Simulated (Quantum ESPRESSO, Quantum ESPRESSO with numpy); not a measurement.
# Band extrema and thermoelectric coefficients of KI, part 5 of 5

Aim: where do the bands of KI have their extrema, how heavy are electrons and holes, and what Seebeck coefficient follows?

Quantum ESPRESSO 7.5; DFT LDA, scalar-relativistic, plane waves, PseudoDojo norm-conserving pseudopotentials.

So far. Step 6 (Bands along a path): On this path the gap is indirect, 3.32 eV, with the valence top at M and the conduction bottom at Γ. The least direct gap is 3.53 eV. Step 7 (Curvature at the band edges): The refined gap is 3.318 eV, within a few meV of the value on the ground-state mesh. Spin–orbit coupling is left out, and with these heavy atoms it can move the edges and change the masses.

## (8) Boltzmann transport at constant relaxation time

Boltzmann transport with one relaxation time: doping only moves the chemical potential, and τ drops out of the Seebeck and Hall coefficients.

This step: DFT LDA, scalar-relativistic, plane waves, PseudoDojo norm-conserving pseudopotentials (Quantum ESPRESSO with numpy post-processing).

Numbers from this step:

| Property | Result |
| --- | --- |
| hole density-of-states mass at 300 K | 2.32 m_e, all valleys |
| electron density-of-states mass at 300 K | 0.267 m_e, all valleys; rough where light |
| gap used | 3.318 eV |

Rigid bands, constant relaxation time; rows that the mesh does not resolve are left out; x, y and z agree. Transport, by row, the first 40 of 48 rows:

```csv
T (K),"doping (cm^-3, + holes)",mu - E_VBM (eV),S x (uV/K),sigma/tau x (1/(Ω m s)),kappa_e/tau x (W/(m K s)),S² sigma/tau x (W/(m K² s)),"R_H, B along z (cm³/C)",Lorenz number (1e-8 V²/K²),conductivity mass (m_e),minority/majority carriers,mean S with tau ~ 1/DOS (uV/K)
300,-1.00e21,3.808,-32.3,6.06e19,4.36e14,6.32e10,-0.00615,2.4,0.465,9.40e-66,-16.4
300,-3.00e20,3.632,-61.5,2.08e19,1.48e14,7.84e10,-0.021,2.37,0.407,2.80e-62,-21
300,-1.00e20,3.538,-80.5,8.11e18,6.59e13,5.26e10,-0.0632,2.71,0.347,3.30e-60,26.1
300,-3.00e19,3.438,-90.3,2.82e18,2.13e13,2.30e10,-0.209,2.51,0.299,5.10e-58,-38.9
300,-1.00e19,3.37,-146.7,9.91e17,6.39e12,2.13e10,-0.625,2.15,0.284,2.20e-56,-100.7
300,-3.00e18,3.322,-234.9,3.04e17,1.81e12,1.68e10,-2.08,1.99,0.278,4.60e-55,-186.1
300,-1.00e18,3.289,-324.7,1.02e17,5.92e11,1.07e10,-6.25,1.94,0.277,5.00e-54,-274.1
300,-1.00e17,3.227,-520.8,1.02e16,5.87e10,2.77e9,-62.5,1.91,0.276,5.40e-52,-469.2
300,1.00e17,0.1755,802.2,3.95e15,2.25e10,2.54e9,32.4,1.9,0.714,5.50e-52,747.3
300,1.00e18,0.1159,603.9,3.95e16,2.25e11,1.44e10,3.24,1.9,0.714,5.50e-54,549
300,3.00e18,0.0873,509.4,1.18e17,6.76e11,3.07e10,1.08,1.9,0.714,6.00e-55,454.7
300,1.00e19,0.0555,406.4,3.94e17,2.26e12,6.51e10,0.323,1.91,0.715,5.30e-56,352
300,3.00e19,0.0252,313.7,1.18e18,6.82e12,1.16e11,0.107,1.93,0.717,5.50e-57,260.4
300,1.00e20,-0.0126,216.7,3.90e18,2.32e13,1.83e11,0.032,1.98,0.723,3.80e-58,166.1
300,3.00e20,-0.0585,138.8,1.14e19,7.21e13,2.20e11,0.0104,2.1,0.739,2.10e-59,93.3
300,1.00e21,-0.1394,77.2,3.57e19,2.47e14,2.13e11,0.00288,2.31,0.789,2.80e-61,38.1
600,-1.00e21,3.801,-63.4,6.00e19,8.28e14,2.41e11,-0.00616,2.3,0.47,3.30e-33,-32
600,-3.00e20,3.615,-111.2,2.04e19,2.83e14,2.52e11,-0.0211,2.32,0.415,4.00e-31,-22.3
600,-1.00e20,3.503,-150.2,7.68e18,1.23e14,1.73e11,-0.0639,2.67,0.367,1.00e-29,-19.4
600,-3.00e19,3.401,-196.4,2.57e18,4.36e13,9.93e10,-0.213,2.82,0.328,2.50e-28,-87.4
600,-1.00e19,3.324,-265,9.00e17,1.47e13,6.32e10,-0.636,2.73,0.313,3.40e-27,-168.4
600,-3.00e18,3.253,-358.5,2.75e17,4.38e12,3.53e10,-2.12,2.66,0.307,4.40e-26,-266.2
600,-1.00e18,3.193,-450.2,9.22e16,1.46e12,1.87e10,-6.35,2.63,0.306,4.20e-25,-359
600,-1.00e17,3.073,-647.2,9.24e15,1.45e11,3.87e9,-63.5,2.62,0.305,4.30e-23,-556.6
600,1.00e17,0.4102,906.3,3.67e15,4.52e10,3.01e9,30,2.05,0.768,4.30e-23,838.3
600,1.00e18,0.2911,707.9,3.67e16,4.52e11,1.84e10,3,2.05,0.768,4.30e-25,640
600,3.00e18,0.2341,613.3,1.10e17,1.36e12,4.14e10,1,2.06,0.768,4.70e-26,545.4
600,1.00e19,0.1715,509.9,3.66e17,4.53e12,9.53e10,0.3,2.06,0.769,4.20e-27,442
600,3.00e19,0.1135,416,1.10e18,1.36e13,1.90e11,0.0998,2.06,0.77,4.60e-28,348.2
600,1.00e20,0.0472,315.2,3.64e18,4.55e13,3.61e11,0.0297,2.09,0.775,3.80e-29,247.7
600,3.00e20,-0.0206,228.3,1.07e19,1.38e14,5.59e11,0.00969,2.14,0.788,3.40e-30,161.4
600,1.00e21,-0.1163,147.9,3.40e19,4.66e14,7.45e11,0.00269,2.28,0.828,1.60e-31,80.8
900,-1.00e21,3.788,-91.9,5.92e19,1.18e15,4.99e11,-0.00616,2.22,0.476,3.60e-22,-43.8
900,-3.00e20,3.587,-152.2,1.98e19,4.02e14,4.58e11,-0.0211,2.26,0.427,1.60e-20,-41.1
900,-1.00e20,3.457,-209.5,7.22e18,1.63e14,3.17e11,-0.0642,2.51,0.391,2.60e-19,-68.1
900,-3.00e19,3.338,-282.7,2.32e18,5.62e13,1.85e11,-0.215,2.7,0.365,4.00e-18,-144.5
900,-1.00e19,3.243,-364.1,7.95e17,1.97e13,1.05e11,-0.647,2.75,0.355,4.10e-17,-230.2
900,-3.00e18,3.145,-462.5,2.41e17,6.00e12,5.16e10,-2.16,2.76,0.351,4.80e-16,-330.5
900,-1.00e18,3.059,-555.6,8.07e16,2.01e12,2.49e10,-6.47,2.77,0.349,4.40e-15,-424.2
900,-1.00e17,2.88,-753.3,8.08e15,2.01e11,4.58e9,-64.7,2.77,0.349,4.40e-13,-622.1
```

Mean of the diagonal. Seebeck coefficient against p-type doping:

```csv
p-type doping (cm^-3),300 K (μV/K),600 K (μV/K),900 K (μV/K)
1.0e17,802,906,977
1.0e18,604,708,778
3.0e18,509,613,684
1.0e19,406,510,580
3.0e19,314,416,486
1.0e20,217,315,384
3.0e20,139,228,294
1.0e21,77.2,148,205
```

The density of states has structure finer than the step of the table below, so its rows give means over 0.25 eV, whole bins alone (the curve runs from -1.5 to 4.78 eV). Peaks (eV: height): -0.420: 4.93.

Table of density of states by energy, zero at the valence-band maximum; means over each step:

```csv
energy (eV),density of states (states/eV/cell)
-1.25,1.94
-1.00,1.99
-0.75,2.20
-0.50,3.46
-0.25,1.67
0.00,0.221
0.25,0
0.50,0
0.75,0
1.00,0
1.25,0
1.50,0
1.75,0
2.00,0
2.25,0
2.50,0
2.75,0
3.00,0
3.25,0.00262
3.50,0.0724
3.75,0.303
4.00,0.491
4.25,0.716
4.50,1.11
```

Settings: bands on 16×16×16 points, 1115 star functions (5 a point), sums on 96×96×96; no shift of the gap.

The thermal density-of-states mass of electrons, 0.27 mₑ, agrees with 0.26 mₑ from the curvature and the valley count.

## (9) Results

```yaml
gap: 3.318 eV, indirect
valence_band_maximum: M
conduction_band_minimum: Γ
electron_masses_m: 0.261, 0.261, 0.261
hole_masses_m: 0.285, 2.04, 2.04
hole_valleys: 3
seebeck_coefficient_at_300_k_n_type_1e19_cm_minus3_x_y_z: -147, -147, -147 µV/K
seebeck_coefficient_at_300_k_p_type_1e19_cm_minus3_x_y_z: 406, 406, 406 µV/K
```

In words: KI has an indirect gap of 3.32 eV at this level, from M to Γ, with conductivity masses of 0.26 mₑ (from the curvature) for electrons and 0.67 mₑ for holes. The conduction valley is nearly isotropic. A second conduction valley lies only 0.209 eV higher and fills at high doping or temperature. At 1e20 cm⁻³ and 300 K the power factor over τ is larger for holes, by a factor of 3.5; equal relaxation times are assumed, which favours heavy bands. Between 1e17 and 1e18 cm⁻³ the Seebeck coefficient of holes falls by 198 µV/K, the (k/e) ln 10 = 198 µV/K a decade of a non-degenerate gas. Holes in wide-gap halides tend to trap themselves and hop, and such crystals are hard to dope, so the p-type rows are formal. The order of the valleys is fragile: by their volume potentials in LDA the M valley drops below the Γ valley at a volume change of about -4.6 %. Semilocal functionals usually give gaps that are too small, and light masses that are too light along with them. Spin–orbit coupling is left out, which can shift and split bands of the heavier elements.

Measured cost of this study's runs, whether or not they are used above (Quantum ESPRESSO's pw.x, LDA, KI, 2 atoms, cutoff 72 Ry), all on 4 MPI ranks of Arm Neoverse V1, shared host:

| run | k-mesh | dense mesh | runs | wall time |
| --- | --- | --- | --- | --- |
| SCF | 4×4×4 | – | 1 | 3.6 s |
| cell relaxation | 6×6×6 | – | 1 | 37 s |
| SCF | 6×6×6 | – | 1 | 5.9 s |
| states at fixed density | 16×16×16 | 16×16×16 | 1 | 52 s |
| bands at fixed density | – | – | 2 | 17 to 43 s each |

Each time is that of one step. Some steps read the files of earlier runs, which need not all be listed here.

[Launcher and loader lines and one remark on files are left out of these logs.]

[Logs are printed without paths, hosts, clocks, repeated set-up lines and the standing remarks that a program may print on its own settings, such as how far it seeks lower states.]

[Hosts, paths, dates, database ids (printed as entryN), source tags and the programs' standing remarks are cut or masked in the printed files.]
